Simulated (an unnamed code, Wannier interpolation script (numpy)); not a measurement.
# Strain and the Hall conductivities of ZnPt

How sensitive is the Hall response of ZnPt to the lattice?

Method: PBE, plane waves, spinors with spin–orbit coupling; Wannier interpolation on the unnamed code's states.

Report form: the programs' logs are mostly left out.

### 1. The starting structure

It takes space group P4/mmm (No. 123, tetragonal). The conventional cell has a = 2.864 Å, b = 2.864 Å, c = 3.510 Å, α = 90.00°, β = 90.00°, γ = 90.00°. Zn has 8 Pt at 2.68 Å and 4 Zn at 2.86 Å nearest. Nearest to Pt lie 8 Zn at 2.68 Å and 4 Pt at 2.86 Å. Farther neighbours are not listed.

The cell is taken from the Crystallography Open Database. 

### 2. The state with spin–orbit coupling, the unnamed code

A spin Hall current needs spin–orbit coupling here, so the states are spinors from the start. The run fixes the density and the energy scale for the windows of the Wannier step. A path through the zone is solved too, as a test for the model.

Contents of input.yaml:

```yaml
crystal:
  lattice:
    - [2.864, 0.0, 0.0]
    - [0.0, 2.864, 0.0]
    - [0.0, 0.0, 3.51]
  atoms:
    - { symbol: Zn, position: [0.5, 0.5, 0.5] }
    - { symbol: Pt, position: [0.0, 0.0, 0.0] }
kpoints:
  mp_grid: { grid: [7, 7, 6] }
  band_path:
    path:
      - [0.0, 0.0, 0.0]
      - [0.0, 0.5, 0.0]
      - [0.5, 0.5, 0.0]
      - [0.0, 0.0, 0.0]
      - [0.0, 0.0, 0.5]
      - [0.0, 0.5, 0.5]
    npoints: 15
scf:
  occupations: { method: fermi_dirac, width: 0.05 }
  n_extra_bands: 16
  max_iter: 120
hamiltonian:
  xc: pbe
magnetization:
  noncollinear: true
  spin_orbit: true
output:
  write_bands: true
  eigenvalues: true
checkpoint:
  write: ck
```

Started as:

```console
$ dft run input.yaml --threads 4 --pin off --max-ram 9216MiB --backend cpu --events-out ev --progress --plain --runs-dir out
```

Run time: 10 s. Hardware: 4 threads of AMD EPYC 7R13 (Zen 3), shared host; peak memory 0.63 GiB; 15 s of CPU time.

This step gave:

| Property | Result |
| --- | --- |
| Fermi energy | 18.12 eV |

The run, held to time reversal, converged; its Fermi energy lies at 18.12 eV on this program's zero.

### 3. Overlaps and projections

The dense sums are done on a tight-binding model made from this coarse mesh. The frozen window covers the Fermi energy, where the model has to be best; the outer window reaches high to give the trial orbitals states to project on.

Trial orbitals: Zn 4s, Zn 4p, Zn 3d, Pt 6s, Pt 6p and Pt 5d (36 spinor functions). The windows are counted from the Fermi energy of the run before: outer to 42.0 eV above it, frozen to 3.0 eV.

input.yaml, the sections that differ from step 2:

```yaml
kpoints:
  mp_grid: { grid: [7, 7, 6] }
checkpoint:
  read: ck
output:
  wannier:
    kmesh: [5, 5, 4]
    projections:
      - { species: Zn, l: s, shell: 4 }
      - { species: Zn, l: p, shell: 4 }
      - { species: Zn, l: d, shell: 3 }
      - { species: Pt, l: s, shell: 6 }
      - { species: Pt, l: p, shell: 6 }
      - { species: Pt, l: d, shell: 5 }
    seedname: w
    disentanglement: { window: [7.44, 60.16], frozen_window: [7.44, 21.12] }
# crystal, scf, hamiltonian, magnetization: as in step 2
```

It took 12 s on 4 threads; peak memory 0.9 GiB.

The run wrote the overlaps, projections and energies for the next step.

### 4. Interpolation on dense meshes

Now the model is summed over the zone. Several meshes show the convergence; the finer ones use the symmetry of the state to skip equivalent points.

A script picks the subspace from the projections, lowers the spread by a short descent, and takes spin and orbital operators from the orthonormalised projections. Pairs of states closer than 0.02 eV are damped in the spin and orbital sums (the key broadening serves the optics alone). Meshes are rounded to multiples of the Wannier mesh, and the results are averaged over the point group, which imposes its zeros and equalities. The tops of the windows are set anew from the energies on the Wannier mesh. 

Contents of berry.in:

```
seed = w
model = projections
fermi_energy = 18.11542
temperature = 100
threads = 4
electrons = 22
meshes = 20 20 16  40 40 32  65 65 52
reduce_mesh = true
outer_window = 7.44 58.67
frozen_window = 7.44 21.12
subspace_iterations = 15
spread_steps = 150
start = atomic
broadening = 0.1
bands_file = bands.tsv
path = 0 0 0  0 0.5 0  0.5 0.5 0  0 0 0  0 0 0.5  0 0.5 0.5
check_window = 1.5
```

Started as:

```console
$ python berry.py berry.in
```

It took 32 s on 4 threads; peak memory 0.42 GiB.

Counting electrons on the dense mesh moves the Fermi energy by -139 meV from the typed one; the mesh and smearing of the self-consistent run and the miss of the model all enter. All sums of the script use the moved value.

The model follows the run's bands within 1.5 eV of the Fermi energy to 20 meV r.m.s. and 55 meV at worst, inside the 50 and 400 meV that were set as limits.

On the meshes from coarse to fine the spin Hall component z:xy at 100 K reads 305, 300 and 289 (hbar/e) S/cm. The last step changes it by about 4 %.

T = 100 K, mesh [65, 65, 52]. Table of spin Hall conductivity by shift of the Fermi energy, zero at the neutral filling; values in (hbar/e) S/cm:

```tsv
shift of the Fermi energy (eV)	z:xy	x:yz	y:zx
-1.50	-32.4	909	1302
-1.40	52.8	1099	1301
-1.30	96.6	1283	1397
-1.20	232	1316	1407
-1.10	410	1294	1387
-1.00	485	1190	1276
-0.90	501	1056	1118
-0.80	432	920	943
-0.65	380	770	761
-0.55	356	699	677
-0.45	339	647	617
-0.35	321	603	564
-0.25	306	569	524
-0.15	294	544	490
-0.05	295	531	467
0.00	289	528	458
0.05	291	527	452
0.15	296	525	454
0.25	264	502	446
0.35	217	475	432
0.45	181	445	418
0.55	149	423	405
0.65	124	396	389
0.80	88.2	366	372
0.90	77.9	347	358
1.00	52.6	330	349
1.10	45.5	319	343
1.20	26.9	303	334
1.30	22.5	291	324
1.40	19	281	319
1.50	15.6	272	311
```

### 5. SCF on spinors, the unnamed code

The cell is changed (axial strain +0.080, counted from the unstrained cell), and the chain is run anew.

The cell differs from the one that the last finished run ended in (a 2.864 → 2.756 Å, b 2.864 → 2.756 Å, c 3.510 → 3.791 Å).

input.yaml, the sections that differ from step 3:

```yaml
crystal:
  lattice:
    - [2.75588528, 0.0, 0.0]
    - [0.0, 2.75588528, 0.0]
    - [0.0, 0.0, 3.7908]
  atoms:
    - { symbol: Zn, position: [0.5, 0.5, 0.5] }
    - { symbol: Pt, position: [0.0, 0.0, 0.0] }
kpoints:
  mp_grid: { grid: [8, 8, 6] }
  band_path:
    path:
      - [0.0, 0.0, 0.0]
      - [0.0, 0.5, 0.0]
      - [0.5, 0.5, 0.0]
      - [0.0, 0.0, 0.0]
      - [0.0, 0.0, 0.5]
      - [0.0, 0.5, 0.5]
    npoints: 15
output:
  write_bands: true
  eigenvalues: true
checkpoint:
  write: ck
# scf, hamiltonian, magnetization: as in step 3
```

Started as:

```console
$ dft run input.yaml --threads 4 --pin off --max-ram 9216MiB --backend cpu --events-out ev --progress --plain --runs-dir out
```

Wall time 4.4 s (4 threads); peak memory 0.67 GiB; 17 s of CPU time.

This step gave:

| Item | Value |
| --- | --- |
| Fermi energy | 17.87 eV |

The run, held to time reversal, converged; its Fermi energy lies at 17.87 eV on this program's zero.

### 6. Overlaps and projections

The Wannier step is made anew for this run.

Trial orbitals: Zn 4s, Zn 4p, Zn 3d, Pt 6s, Pt 6p and Pt 5d (36 spinor functions). The windows are counted from the Fermi energy of the run before: outer to 42.0 eV above it, frozen to 3.0 eV.

input.yaml, the sections that differ from step 5:

```yaml
kpoints:
  mp_grid: { grid: [8, 8, 6] }
checkpoint:
  read: ck
output:
  wannier:
    kmesh: [5, 5, 4]
    projections:
      - { species: Zn, l: s, shell: 4 }
      - { species: Zn, l: p, shell: 4 }
      - { species: Zn, l: d, shell: 3 }
      - { species: Pt, l: s, shell: 6 }
      - { species: Pt, l: p, shell: 6 }
      - { species: Pt, l: d, shell: 5 }
    seedname: w
    disentanglement: { window: [7.44, 59.91], frozen_window: [7.44, 20.87] }
# crystal, scf, hamiltonian, magnetization: as in step 5
```

Elapsed: 13 s, on 4 threads; peak memory 0.9 GiB; 41 s of CPU time.

The run wrote the overlaps, projections and energies for the next step.

### 7. Interpolation on dense meshes

The script again builds its own model from the overlaps and sums it.

Changes to berry.in since step 4:

```diff
@@ -2,3 +2,3 @@
 model = projections
-fermi_energy = 18.11542
+fermi_energy = 17.86529
 temperature = 100
@@ -8,4 +8,4 @@
 reduce_mesh = true
-outer_window = 7.44 58.67
-frozen_window = 7.44 21.12
+outer_window = 7.44 58.06
+frozen_window = 7.44 20.87
 subspace_iterations = 15
```

Started as:

```console
$ python berry.py berry.in
```

The job ended after 39 s (4 threads; peak memory 0.43 GiB).

Counting electrons on the dense mesh moves the Fermi energy by +84 meV from the typed one; the mesh and smearing of the self-consistent run and the miss of the model all enter. All sums of the script use the moved value.

The model follows the run's bands within 1.5 eV of the Fermi energy to 23 meV r.m.s. and 109 meV at worst, inside the 50 and 400 meV that were set as limits.

On the meshes from coarse to fine the spin Hall component z:xy at 100 K reads 264, 259 and 259 (hbar/e) S/cm. The last step changes it by under 1 %, so at the Fermi energy the sum has settled for this model.

### 8. The state with spin–orbit coupling, the unnamed code

The cell is changed (axial strain +0.040, counted from the unstrained cell), and the chain is run anew.

The cell differs from the one that the last finished run ended in (a 2.756 → 2.808 Å, b 2.756 → 2.808 Å, c 3.791 → 3.650 Å).

input.yaml, the sections that differ from step 6:

```yaml
crystal:
  lattice:
    - [2.80838306, 0.0, 0.0]
    - [0.0, 2.80838306, 0.0]
    - [0.0, 0.0, 3.6504]
  atoms:
    - { symbol: Zn, position: [0.5, 0.5, 0.5] }
    - { symbol: Pt, position: [0.0, 0.0, 0.0] }
kpoints:
  mp_grid: { grid: [7, 7, 6] }
  band_path:
    path:
      - [0.0, 0.0, 0.0]
      - [0.0, 0.5, 0.0]
      - [0.5, 0.5, 0.0]
      - [0.0, 0.0, 0.0]
      - [0.0, 0.0, 0.5]
      - [0.0, 0.5, 0.5]
    npoints: 15
output:
  write_bands: true
  eigenvalues: true
checkpoint:
  write: ck
# scf, hamiltonian, magnetization: as in step 6
```

Started as:

```console
$ dft run input.yaml --threads 4 --pin off --max-ram 9216MiB --backend cpu --events-out ev --progress --plain --runs-dir out
```

Wall time 3.7 s (4 threads); peak memory 0.64 GiB.

Numbers from this step:

```
Fermi energy : 18.05 eV
```

The run, held to time reversal, converged; its Fermi energy lies at 18.05 eV on this program's zero.

### 9. Overlaps and projections

Trial orbitals: Zn 4s, Zn 4p, Zn 3d, Pt 6s, Pt 6p and Pt 5d (36 spinor functions). The windows are counted from the Fermi energy of the run before: outer to 42.0 eV above it, frozen to 3.0 eV.

input.yaml, the sections that differ from step 8:

```yaml
kpoints:
  mp_grid: { grid: [7, 7, 6] }
checkpoint:
  read: ck
output:
  wannier:
    kmesh: [5, 5, 4]
    projections:
      - { species: Zn, l: s, shell: 4 }
      - { species: Zn, l: p, shell: 4 }
      - { species: Zn, l: d, shell: 3 }
      - { species: Pt, l: s, shell: 6 }
      - { species: Pt, l: p, shell: 6 }
      - { species: Pt, l: d, shell: 5 }
    seedname: w
    disentanglement: { window: [7.44, 60.09], frozen_window: [7.44, 21.05] }
# crystal, scf, hamiltonian, magnetization: as in step 8
```

It took 12 s on 4 threads; peak memory 0.9 GiB; 39 s of CPU time.

The run wrote the overlaps, projections and energies for the next step.

### 10. Sums over the zone

Changes to berry.in since step 7:

```diff
@@ -2,3 +2,3 @@
 model = projections
-fermi_energy = 17.86529
+fermi_energy = 18.05176
 temperature = 100
@@ -8,4 +8,4 @@
 reduce_mesh = true
-outer_window = 7.44 58.06
-frozen_window = 7.44 20.87
+outer_window = 7.44 58.18
+frozen_window = 7.44 21.05
 subspace_iterations = 15
```

Started as:

```console
$ python berry.py berry.in
```

It took 39 s on 4 threads; peak memory 0.44 GiB; 1.7 min of CPU time.

Counting electrons on the dense mesh moves the Fermi energy by -95 meV from the typed one; the mesh and smearing of the self-consistent run and the miss of the model all enter. All sums of the script use the moved value.

The model follows the run's bands within 1.5 eV of the Fermi energy to 19 meV r.m.s. and 80 meV at worst, inside the 50 and 400 meV that were set as limits.

On the meshes from coarse to fine the spin Hall component z:xy at 100 K reads 257, 239 and 240 (hbar/e) S/cm. The last step changes it by under 1 %, so at the Fermi energy the sum has settled for this model.

### 11. Trends

```tsv
run	spin Hall conductivity ((hbar/e) S/cm)	miss along the path near the Fermi energy, r.m.s. (eV)	core-minutes
unstrained	289	0.0203	3.6
axial strain +0.080	259	0.0226	3.7
axial strain +0.040	240	0.0187	3.7
```

The runs together, line y:zx. Spin Hall conductivity, y:zx against shift of the Fermi energy, zero at the neutral filling; values in (hbar/e) S/cm:

```tsv
shift of the Fermi energy (eV)	unstrained	axial strain +0.080	axial strain +0.040
-1.50	1302	1321	1374
-1.35	1352	1310	1450
-1.20	1407	1245	1314
-1.05	1335	1188	1206
-0.95	1204	1116	1150
-0.80	943	999	994
-0.65	761	884	831
-0.50	644	752	677
-0.35	564	642	567
-0.20	506	543	508
-0.05	467	474	462
0.00	458	457	453
0.05	452	440	429
0.20	452	401	403
0.35	432	364	388
0.50	409	338	390
0.65	389	328	384
0.80	372	339	367
0.95	358	339	361
1.05	340	327	325
1.20	334	318	319
1.35	320	300	303
1.50	311	281	287
```

The three components z:xy, x:yz and y:zx, in (ħ/e) S/cm:

```tsv
run	z:xy	x:yz	y:zx
unstrained	289	528	458
axial strain +0.080	259	447	457
axial strain +0.040	240	459	453
```

### 12. Outcome

| Quantity | Value |
| --- | --- |
| spin Hall conductivity z:xy, unstrained | 289 (hbar/e) S/cm |
| spin Hall conductivity z:xy, axial strain +0.080 | 259 (hbar/e) S/cm |
| spin Hall conductivity z:xy, axial strain +0.040 | 240 (hbar/e) S/cm |

What this shows: The component that moves most, x:yz, spans 447 to 528 (ħ/e) S/cm over the 3 runs whose values stand, and z:xy spans 240 to 289. Atoms moved with the cell and were not relaxed. Axial strain changes the main axis by the stated share at fixed volume. Only the intrinsic part is computed; wherever there are carriers, scattering adds side-jump and skew parts of either sign.

[Logs and program files are shortened in this print: banners, set-up blocks, solver, clock and traceback lines can be left out without a mark of their own.]

[Logs are printed without paths, hosts, clocks, repeated set-up lines and the standing remarks that a program may print on its own settings, such as how far it seeks lower states.]

[Hosts, paths, dates, database ids (printed as entryN), source tags and the programs' standing remarks are cut or masked in the printed files.]

[Where a cell is said to come from a database of computed structures, the database is the Materials Project.]

[Lattice constants of own cells that a recipe calls measured were typed without a cited source.]
